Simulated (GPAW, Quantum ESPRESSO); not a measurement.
# O K ELNES/XANES of NaHO (Cmcm) from DFT

Do two independent programs agree on the O K edge of NaHO (Cmcm)? The same cell and functional are run with XSpectra and with GPAW.

Method: core-hole supercells, plane-wave PAW LDA (first program; GPAW 26.7.0 follows as the second), in Quantum ESPRESSO 7.5.

### Step 1. The starting structure

The structure is orthorhombic, space group Cmcm (No. 63). Conventional cell: a = 3.369 Å, b = 10.903 Å, c = 3.353 Å, α = 90.00°, β = 90.00°, γ = 90.00°. Na has 5 O at 2.28 to 2.40 Å nearest. Nearest to O lie 1 H at 0.97 Å and 5 Na at 2.28 to 2.40 Å. Nearest to H lie 1 O at 0.97 Å. Farther neighbours and most contacts between anions are not listed.

### Step 2. Ground state of the crystal (Quantum ESPRESSO)

A plain self-consistent run shows whether there is a gap, which decides the set-up of the core-hole run.

scf.in reads:

```
&control
   calculation='scf', prefix='x', pseudo_dir='../pp', outdir='tmp', tprnfor=.true.
/
&system
   ibrav=0, nat=6, ntyp=4, nbnd=20
   ecutwfc=62, ecutrho=360
   occupations='smearing', smearing='mv', degauss=0.015
/
&electrons
   conv_thr=6.0e-08, electron_maxstep=120
   mixing_beta=0.5
/
ATOMIC_SPECIES
Na 1.0 Na.lda-spnl-kjpaw.UPF
O3 1.0 O.lda-n-kjpaw.UPF
O 1.0 O.lda-n-kjpaw.UPF
H 1.0 H.lda-n-kjpaw.UPF
CELL_PARAMETERS angstrom
  1.68429369 -5.45125842 0.00000000
  1.68429369 5.45125842 0.00000000
  0.00000000 0.00000000 3.35314460
ATOMIC_POSITIONS crystal
Na   0.66068900 0.33931100 0.25000000
Na   0.33931100 0.66068900 0.75000000
O3   0.13047435 0.86952565 0.75000000
O    0.86952565 0.13047435 0.25000000
H    0.95804366 0.04195634 0.25000000
H    0.04195634 0.95804366 0.75000000
K_POINTS automatic
8 8 8 0 0 0
```

Na.lda-spnl-kjpaw.ld1.in reads:

```
&input
   title='Na', zed=11., rel=1, iswitch=3, dft='PZ',
   config='[Ne] 3s1 3p0'
/
&inputp
   file_pseudopw='Na.lda-spnl-kjpaw.UPF', author='',
   lpaw=.true.,
   pseudotype=3,
   lloc=-1,
   rcloc=1.0,
   which_augfun='PSQ',
   rmatch_augfun_nc=.true.,
   nlcc=.true.,
   new_core_ps=.true.,
   rcore=0.7,
   tm=.true.,
   lgipaw_reconstruction=.true., use_paw_as_gipaw=.true.
/
4
2S  1  0  2.00  0.00  1.00  1.25  0.0
3S  2  0  1.00  0.00  1.00  1.25  0.0
2P  2  1  6.00  0.00  0.90  1.30  0.0
3P  2  1  0.00 -1.80  0.90  1.30  0.0
```

O.lda-n-kjpaw.ld1.in reads:

```
&input
   title='O', zed=8., rel=1, iswitch=3, dft='PZ',
   config='[He] 2s2 2p4'
/
&inputp
   file_pseudopw='O.lda-n-kjpaw.UPF', author='',
   lpaw=.true.,
   pseudotype=3,
   lloc=-1,
   rcloc=1.1,
   which_augfun='PSQ',
   rmatch_augfun_nc=.true.,
   nlcc=.true.,
   new_core_ps=.true.,
   rcore=0.7,
   tm=.true.,
   lgipaw_reconstruction=.true., use_paw_as_gipaw=.true.
/
4
2S  1  0  2.00  0.00  1.00  1.30  0.0
2S  1  0  0.00  1.00  1.00  1.30  0.0
2P  2  1  4.00  0.00  0.90  1.35  0.0
2P  2  1  0.00  0.05  0.90  1.35  0.0
```

H.lda-n-kjpaw.ld1.in reads:

```
&input
   title='H', zed=1., rel=1, iswitch=3, dft='PZ',
   config='1s1 2p-2'
/
&inputp
   file_pseudopw='H.lda-n-kjpaw.UPF', author='',
   lpaw=.true.,
   pseudotype=3,
   lloc=1,
   which_augfun='PSQ',
   rmatch_augfun_nc=.true.,
   tm=.true.,
   lgipaw_reconstruction=.true., use_paw_as_gipaw=.true.
/
3
1S  1  0  1.00  0.00  0.80  1.00  0.0
1S  1  0  0.00  0.05  0.80  1.00  0.0
2P  2  1 -1.00  0.05  0.75  0.75  0.0
```

Started as:

```sh
> OMP_NUM_THREADS=1 mpirun --oversubscribe --bind-to none -np 4 pw.x -nk 4 -in scf.in > scf.out
```

The program printed:

```text
     [... banner and references ...]
using ibrav=0 with symmetry is DISCOURAGED, use correct ibrav instead

     G-vector sticks info
     --------------------

     Using Slab Decomposition

     bravais-lattice index     =            0
     lattice parameter (alat)  =      10.7819  a.u.
     unit-cell volume          =     415.5215 (a.u.)^3
     number of atoms/cell      =            6
     number of atomic types    =            4
     number of electrons       =        32.00
     number of Kohn-Sham states=           20
     kinetic-energy cutoff     =      62.0000  Ry
     charge density cutoff     =     360.0000  Ry
     scf convergence threshold =      6.0E-08
     mixing beta               =       0.5000
     number of iterations used =            8  plain     mixing
     Exchange-correlation= SLA  PZ   NOGX NOGC
                           (   1   1   0   0   0   0   0)

     celldm(1)=  10.781888  celldm(2)=   0.000000  celldm(3)=   0.000000
     celldm(4)=   0.000000  celldm(5)=   0.000000  celldm(6)=   0.000000

     crystal axes: (cart. coord. in units of alat)
               a(1) = (   0.295204  -0.955434   0.000000 )
               a(2) = (   0.295204   0.955434   0.000000 )
               a(3) = (   0.000000   0.000000   0.587701 )

     reciprocal axes: (cart. coord. in units 2 pi/alat)
               b(1) = (  1.693745 -0.523322  0.000000 )
               b(2) = (  1.693745  0.523322 -0.000000 )
               b(3) = ( -0.000000  0.000000  1.701546 )

     PseudoPot. #1 for Na:     Pseudo is Projector augmented-wave + core cor, Zval =  9.0

     ../pp/O.lda-n-kjpaw.UPF
     Pseudo is Projector augmented-wave + core cor, Zval =  6.0
     Shape of augmentation charge: PSQ
     Using radial grid of 1095 points,  4 beta functions with:
                l(1) =   0
                l(2) =   0
                l(3) =   1
                l(4) =   1
     Q(r) pseudized with 0 coefficients

     ../pp/O.lda-n-kjpaw.UPF
     Pseudo is Projector augmented-wave + core cor, Zval =  6.0
     Shape of augmentation charge: PSQ
     Using radial grid of 1095 points,  4 beta functions with:
                l(1) =   0
                l(2) =   0
                l(3) =   1
                l(4) =   1
     Q(r) pseudized with 0 coefficients

     ../pp/H.lda-n-kjpaw.UPF
     Pseudo is Projector augmented-wave, Zval =  1.0
     Shape of augmentation charge: PSQ
     Using radial grid of  929 points,  2 beta functions with:
                l(1) =   0
                l(2) =   0
     Q(r) pseudized with 0 coefficients

     atomic species   valence    mass     pseudopotential
     Na                9.00     1.00000     Na( 1.00)
     O3                6.00     1.00000     O ( 1.00)
     O                 6.00     1.00000     O ( 1.00)
     H                 1.00     1.00000     H ( 1.00)

      4 Sym. Ops. (no inversion) found ( 2 have fractional translation)

   Cartesian axes

     site n.     atom                  positions (alat units)
         1        Na     tau(   1) = (   0.2952038  -0.3070556   0.1469252  )
         2        Na     tau(   2) = (   0.2952038   0.3070556   0.4407757  )
         3        O3     tau(   3) = (   0.2952038   0.7061150   0.4407757  )
         4        O      tau(   4) = (   0.2952038  -0.7061150   0.1469252  )
         5        H      tau(   5) = (   0.2952038  -0.8752613   0.1469252  )
         6        H      tau(   6) = (   0.2952038   0.8752613   0.4407757  )

     number of k points=   105  Marzari-Vanderbilt smearing, width (Ry)=  0.0150

     Number of k-points >= 100: set verbosity='high' to print them.

     Dense  grid:    47903 G-vectors     FFT dimensions: (  72,  72,  40)

     Smooth grid:    27407 G-vectors     FFT dimensions: (  60,  60,  32)

     Initial potential from superposition of free atoms

     starting charge      31.9889, renormalised to      32.0000
     Starting wfcs are   20 randomized atomic wfcs
     Checking if some PAW data can be deallocated...

     per-process dynamical memory:    71.0 Mb

     Self-consistent Calculation

     iteration #  1     ecut=    62.00 Ry     beta= 0.50
     Davidson diagonalization with overlap
     ethr =  1.00E-02,  avg # of iterations =  5.8

     total energy              =    -299.14128074 Ry
     estimated scf accuracy    <       1.16525288 Ry

     iteration #  2     ecut=    62.00 Ry     beta= 0.50
     Davidson diagonalization with overlap
     ethr =  3.64E-03,  avg # of iterations =  4.0

     total energy              =    -299.48354338 Ry
     estimated scf accuracy    <       0.45031028 Ry

     iteration #  3     ecut=    62.00 Ry     beta= 0.50
     Davidson diagonalization with overlap
     ethr =  1.41E-03,  avg # of iterations =  1.9

     total energy              =    -299.52268884 Ry
     estimated scf accuracy    <       0.03792348 Ry

     iteration #  4     ecut=    62.00 Ry     beta= 0.50
     Davidson diagonalization with overlap
     ethr =  1.19E-04,  avg # of iterations =  4.7

     total energy              =    -299.55252533 Ry
     estimated scf accuracy    <       0.15390099 Ry

     iteration #  5     ecut=    62.00 Ry     beta= 0.50
     Davidson diagonalization with overlap
     ethr =  1.19E-04,  avg # of iterations =  4.2

     total energy              =    -299.56629173 Ry
     estimated scf accuracy    <       0.00904195 Ry

[...]
total energy              =    -299.56663487 Ry
[...]
iteration # 11     ecut=    62.00 Ry     beta= 0.50
     Davidson diagonalization with overlap
     ethr =  1.40E-09,  avg # of iterations =  4.6

     total energy              =    -299.56663574 Ry
     estimated scf accuracy    <       0.00000064 Ry

     iteration # 12     ecut=    62.00 Ry     beta= 0.50
     Davidson diagonalization with overlap
     ethr =  1.40E-09,  avg # of iterations =  4.0

     total energy              =    -299.56663591 Ry
     estimated scf accuracy    <       0.00000027 Ry

     iteration # 13     ecut=    62.00 Ry     beta= 0.50
     Davidson diagonalization with overlap
     ethr =  8.28E-10,  avg # of iterations =  4.1

     End of self-consistent calculation

     Number of k-points >= 100: set verbosity='high' to print the bands.

     the Fermi energy is     2.6719 ev

!    total energy              =    -299.56663597 Ry
     total all-electron energy =      -948.647711 Ry
     estimated scf accuracy    <       0.00000001 Ry
     smearing contrib. (-TS)   =       0.00000000 Ry
     internal energy E=F+TS    =    -299.56663597 Ry

     The total energy is F=E-TS. E is the sum of the following terms:
     one-electron contribution =    -172.43982604 Ry
     hartree contribution      =     100.86763161 Ry
     xc contribution           =     -44.95522587 Ry
     ewald contribution        =    -137.54458934 Ry
     one-center paw contrib.   =     -45.49462633 Ry

     convergence has been achieved in  13 iterations

     Forces acting on atoms (cartesian axes, Ry/au):

     atom    1 type  1   force =    -0.00000000   -0.00222555    0.00000000
     atom    2 type  1   force =     0.00000000    0.00222657    0.00000000
     atom    3 type  2   force =     0.00000000   -0.02501861    0.00000000
     atom    4 type  3   force =    -0.00000000    0.02501628    0.00000000
     atom    5 type  4   force =     0.00000000   -0.02574775    0.00000000
     atom    6 type  4   force =     0.00000000    0.02574907    0.00000000

     Total force =     0.050869     Total SCF correction =     0.000260

     XML data file, charge density, pseudopotentials, collected wavefunctions

=------------------------------------------------------------------------------=
   JOB DONE.
=------------------------------------------------------------------------------=
```

The job ended after 44 s (4 MPI ranks of Arm Neoverse V2, shared host; peak memory 0.12 GiB; 2.9 min of CPU time).

Absorbing atoms carry a label of their own (element plus a letter or digit), as the spectrum program needs them as separate species.

The mesh shows a gap of 2.89 eV, so the hole is first treated in a charged cell, without the excited electron.

### Step 3. Spectrum without a core hole, O atom 3 (Quantum ESPRESSO)

This cheap baseline ignores the attraction of the hole: it shows the absorber's empty states as they are in the ground state.

The absorber has 1 H at 0.97 Å, 1 Na at 2.28 Å and 4 Na at 2.40 Å (distorted octahedral, site symmetry m2m).

xspectra.in reads:

```
&input_xspectra
   calculation='xanes_dipole', edge='K'
   prefix='x', outdir='tmp', xiabs=2, xe0=3.0295
   xonly_plot=.false., x_save_file='xanes.sav'
   xniter=3000, xcheck_conv=20, xerror=0.005
   xcoordcrys=.false., xepsilon(1)=1, xepsilon(2)=0, xepsilon(3)=0
/
&plot
   xnepoint=413, xemin=-10, xemax=45, terminator=.true., cut_occ_states=.true.
   xgamma=0.4
/
&pseudos
   filecore='../O.wfc'
/
&cut_occ
   cut_desmooth=0.1, cut_stepl=0.05, cut_stepu=0.05, cut_ierror=1e-5
/
7 7 7 0 0 0
```

Started as:

```sh
> OMP_NUM_THREADS=1 mpirun --oversubscribe --bind-to none -np 4 xspectra.x -nk 4 -in xspectra.in > xspectra.out
```

The program printed:

```text
     [... banner and references ...]
Reading input_file

     calculation: xanes_dipole

     xepsilon  [cartesian coordinates]:   1.000000   0.000000   0.000000

     xonly_plot: FALSE
        => complete calculation: Lanczos + spectrum plot

     filecore (core-wavefunction file): ../O.wfc

     main plot parameters:
        cut_occ_states: TRUE
        gamma_mode:  constant
        -> using xgamma [eV]:  0.40
        xemin [eV]: -10.00
        xemax [eV]:  45.00
        xnepoint:  413
        xe0 [eV]:   3.029500 (energy zero read in input file)

[...]
Results of STEP 1 successfully written in x_save_file
     x_save_file name:
     ->  xanes.sav
     x_save_file version:  2

     ... End STEP 1 ...

     ... Begin STEP 2 ...

     The spectrum is calculated using the following parameters:
        xe0 [eV]:    3.0295
        the occupied states are elimintate from the spectrum
        xemin [eV]: -10.00
        xemax [eV]:  45.00
        xnepoint:  413
        constant broadening parameter [eV]:    0.400
        Core level energy [eV]:  -543.1
         (from electron binding energy of neutral atoms in X-ray data booklet)

     Cross-section successfully written in xanes.dat

     ... End STEP 2 ...

                                END JOB XSpectra
```

Wall time 4.9 min (4 MPI ranks); peak memory 0.09 GiB; 20 min of CPU time.

The O K spectrum, O atom 3, no core hole (energy from the lowest empty level; intensity scaled to a mean of 1 over the first 20 eV; the points at xe0, where the cut of filled states can leave a spike, are interpolated; polarised curves are means over the symmetry-equivalent atoms):

```
E (eV)  isotropic  ε ∥ x  ε ∥ y  ε ∥ z
  -2.0       0.04   0.03   0.05   0.03
  -1.5       0.04   0.03   0.06   0.04
  -1.0       0.05   0.04   0.08   0.04
  -0.5       0.07   0.05   0.10   0.06
   0.0       0.11   0.08   0.17   0.08
   0.5       0.19   0.13   0.31   0.14
   1.0       0.32   0.21   0.52   0.23
   1.5       0.46   0.31   0.74   0.34
   2.0       0.65   0.46   0.96   0.51
   2.5       0.67   0.49   0.99   0.53
   3.0       0.87   0.64   1.23   0.73
   3.5       0.81   0.64   1.09   0.69
   4.0       0.93   0.81   1.21   0.75
   4.5       1.02   0.88   1.36   0.83
   5.0       1.05   0.84   1.47   0.84
   5.5       1.10   0.75   1.57   0.97
   6.0       1.60   1.05   2.11   1.65
   6.5       1.83   1.25   2.39   1.86
   7.0       1.89   1.55   2.47   1.64
   7.5       1.97   1.93   2.16   1.82
   8.0       1.72   1.84   1.62   1.69
   8.5       1.10   1.16   1.12   1.00
   9.0       0.78   0.76   0.85   0.73
   9.5       0.66   0.69   0.67   0.61
  10.0       0.62   0.74   0.65   0.48
  10.5       0.80   1.05   0.80   0.56
  11.0       0.94   1.39   0.78   0.66
  11.5       0.86   1.23   0.63   0.71
  12.0       0.71   0.90   0.55   0.66
  12.5       0.75   0.83   0.68   0.75
  13.0       1.03   1.05   1.01   1.03
  13.5       1.39   1.37   1.27   1.51
  14.0       1.26   1.02   1.53   1.23
  14.5       1.12   0.69   1.64   1.03
  15.0       1.17   0.59   1.83   1.10
  15.5       1.08   0.59   1.66   0.99
  16.0       1.00   0.65   1.32   1.03
  16.5       0.89   0.65   1.14   0.88
  17.0       0.81   0.59   1.07   0.76
  17.5       0.83   0.66   1.07   0.77
  18.0       0.97   0.78   1.22   0.90
  18.5       1.21   0.97   1.57   1.09
  19.0       1.18   1.02   1.51   1.02
  19.5       1.20   1.25   1.33   1.00
  20.0       1.09   1.29   1.15   0.84
  20.5       1.04   1.38   1.03   0.70
  21.0       1.09   1.27   1.12   0.87
  21.5       1.06   1.01   1.27   0.91
  22.0       1.05   0.91   1.33   0.91
  22.5       1.06   0.88   1.41   0.88
  23.0       1.07   0.84   1.41   0.96
  23.5       0.97   0.71   1.20   1.01
  24.0       0.80   0.64   0.84   0.93
  24.5       0.71   0.65   0.71   0.78
  25.0       0.68   0.69   0.71   0.65
  25.5       0.68   0.82   0.61   0.60
  26.0       0.65   0.85   0.50   0.61
  26.5       0.59   0.65   0.53   0.60
  27.0       0.52   0.47   0.55   0.54
  27.5       0.46   0.40   0.52   0.47
  28.0       0.47   0.36   0.59   0.47
  28.5       0.48   0.36   0.58   0.49
  29.0       0.46   0.41   0.51   0.46
  29.5       0.48   0.49   0.50   0.46
  30.0       0.47   0.48   0.45   0.47
  30.5       0.44   0.41   0.40   0.53
  31.0       0.46   0.41   0.36   0.60
  31.5       0.51   0.45   0.38   0.71
  32.0       0.51   0.51   0.40   0.62
```

Main maxima below 24 eV (height): 3.1 eV (0.89), 6.4 eV (1.85), 7.6 eV (2.00), 13.7 eV (1.40), 15.0 eV (1.17), 18.6 eV (1.23) and 21.1 eV (1.09). A K edge sees empty p states on the absorber.

### Step 4. Another broadening

The final state's lifetime shortens with energy, so measured features broaden above the edge; the saved Lanczos coefficients are redrawn with a width that grows.

xspectra_plot.in reads:

```
&input_xspectra
   calculation='xanes_dipole', edge='K'
   prefix='x', outdir='tmp', xiabs=2, xe0=3.0295
   xonly_plot=.true., x_save_file='xanes.sav'
   xniter=3000, xcheck_conv=20, xerror=0.005
   xcoordcrys=.false., xepsilon(1)=1, xepsilon(2)=0, xepsilon(3)=0
/
&plot
   xnepoint=413, xemin=-10, xemax=45, terminator=.true., cut_occ_states=.true.
   gamma_mode='variable', gamma_energy(1)=4, gamma_energy(2)=25, gamma_value(1)=0.3, gamma_value(2)=2.5
/
&pseudos
   filecore='../O.wfc'
/
&cut_occ
   cut_desmooth=0.1, cut_stepl=0.05, cut_stepu=0.05, cut_ierror=1e-5
/
7 7 7 0 0 0
```

Started as:

```sh
> OMP_NUM_THREADS=1 xspectra.x -in xspectra_plot.in > xspectra_plot.out
```

The program printed:

```text
     [... banner and references ...]
Reading input_file
     -------------------------------------------------------------------------

     calculation: xanes_dipole

     xonly_plot: TRUE
        => only the spectrum plot

     main plot parameters:
        cut_occ_states: TRUE
        gamma_mode:  variable
        -> first, constant up to point ( 4.00, 0.30) [eV]
        -> then, linear up to point (25.00, 2.50) [eV]
        -> finally, constant up to xemax
        xemin [eV]: -10.00
        xemax [eV]:  45.00
        xnepoint:  413
[...]
xemin [eV]: -10.00
        xemax [eV]:  45.00
        xnepoint:  413
        energy-dependent broadening parameter:
         -> first, constant up to point ( 4.00, 0.30) [eV]
         -> then, linear up to point (25.00, 2.50) [eV]
         -> finally, constant up to xemax
        Core level energy [eV]:  -543.1
         (from electron binding energy of neutral atoms in X-ray data booklet)

     Cross-section successfully written in xanes.dat

     -------------------------------------------------------------------------
                                END JOB XSpectra
     -------------------------------------------------------------------------
[key lines of the parts left out:]
Fermi level [eV]:   1.5861
```

Elapsed: 14 s, on 1 MPI rank; peak memory 0.06 GiB.

With a Lorentzian half width 0.3 eV up to 4 eV, rising linearly to 2.5 eV at 25 eV (counted from xe0, 1.4 eV below the zero used here), the maxima are 2.2 eV (0.73), 3.1 eV (0.95), 7.1 eV (1.75), 14.1 eV (1.09) and 19.1 eV (1.02).

### Step 5. Reference energy of the supercell (Quantum ESPRESSO)

The photon energy needs a difference of total energies, so the cell and mesh of the coming hole run are first run without a hole.

scf.in reads:

```
&control
   calculation='scf', prefix='x', pseudo_dir='../pp', outdir='tmp', tprnfor=.true.
/
&system
   ibrav=0, nat=12, ntyp=3, nbnd=36
   ecutwfc=62, ecutrho=360
   occupations='fixed'
/
&electrons
   conv_thr=1.2e-07, electron_maxstep=120
   mixing_beta=0.5
/
ATOMIC_SPECIES
Na 1.0 Na.lda-spnl-kjpaw.UPF
O 1.0 O.lda-n-kjpaw.UPF
H 1.0 H.lda-n-kjpaw.UPF
CELL_PARAMETERS angstrom
  3.36858739 0.00000000 3.35314460
  -3.36858739 0.00000000 3.35314460
  1.68429369 -5.45125842 0.00000000
ATOMIC_POSITIONS crystal
Na   0.29465550 0.95534450 0.32137800
Na   0.79465550 0.45534450 0.32137800
Na   0.70534450 0.04465550 0.67862200
Na   0.20534450 0.54465550 0.67862200
O    0.80976282 0.94023718 0.26094870
O    0.30976282 0.44023717 0.26094870
O    0.19023718 0.05976282 0.73905130
O    0.69023718 0.55976282 0.73905130
H    0.14597817 0.10402183 0.91608732
H    0.64597817 0.60402183 0.91608732
H    0.85402183 0.89597817 0.08391268
H    0.35402183 0.39597817 0.08391268
K_POINTS automatic
4 4 4 0 0 0
```

Started as:

```sh
> OMP_NUM_THREADS=1 mpirun --oversubscribe --bind-to none -np 4 pw.x -nk 4 -in scf.in > scf.out
```

The program printed:

```text
     [... banner and references ...]
[banner, memory and clock lines left out]
Found identity + (  0.5000 -0.5000  0.0000) symmetry
     This is a supercell, fractional translations are disabled
     using ibrav=0 with symmetry is DISCOURAGED, use correct ibrav instead

     G-vector sticks info

     bravais-lattice index     =            0
     lattice parameter (alat)  =       8.9819  a.u.
     unit-cell volume          =     831.0429 (a.u.)^3
     number of atoms/cell      =           12
[...]
Forces acting on atoms (cartesian axes, Ry/au):

     atom    1 type  1   force =    -0.00000255   -0.00221626    0.00000010
     atom    2 type  1   force =     0.00000005   -0.00221597    0.00000029
     atom    3 type  1   force =     0.00000255    0.00221626   -0.00000010
[...]
atom   11 type  3   force =     0.00000002    0.02574921    0.00000055
     atom   12 type  3   force =    -0.00000121    0.02575018    0.00000080

     Total force =     0.071795     Total SCF correction =     0.000291

     XML data file, charge density, pseudopotentials, collected wavefunctions
[key lines of the parts left out:]
!    total energy              =    -599.13325926 Ry
convergence has been achieved in  16 iterations
```

It took 55 s on 4 MPI ranks; peak memory 0.16 GiB; 3.7 min of CPU time.

Reference energy: -25814.019 eV with the cores included.

(Continued in part 2 of 6.)

[Banner, clock and machine lines of the logs are left out without a mark of their own.]

[Logs are printed without paths, hosts, clocks, repeated set-up lines and the standing remarks that a program may print on its own settings, such as how far it seeks lower states.]

[Hosts, paths, dates, database ids (printed as entryN), source tags and the programs' standing remarks are cut or masked in the printed files.]

[Lists of maxima count a maximum above −3 eV only where it reaches 4 % of the highest in the window and stands out from its surroundings by 2 % of it (1.5 % where it reaches 55 %); shoulders and weaker maxima are passed over, and of the rest the first, up to two pre-edge ones and the few strongest are named.]
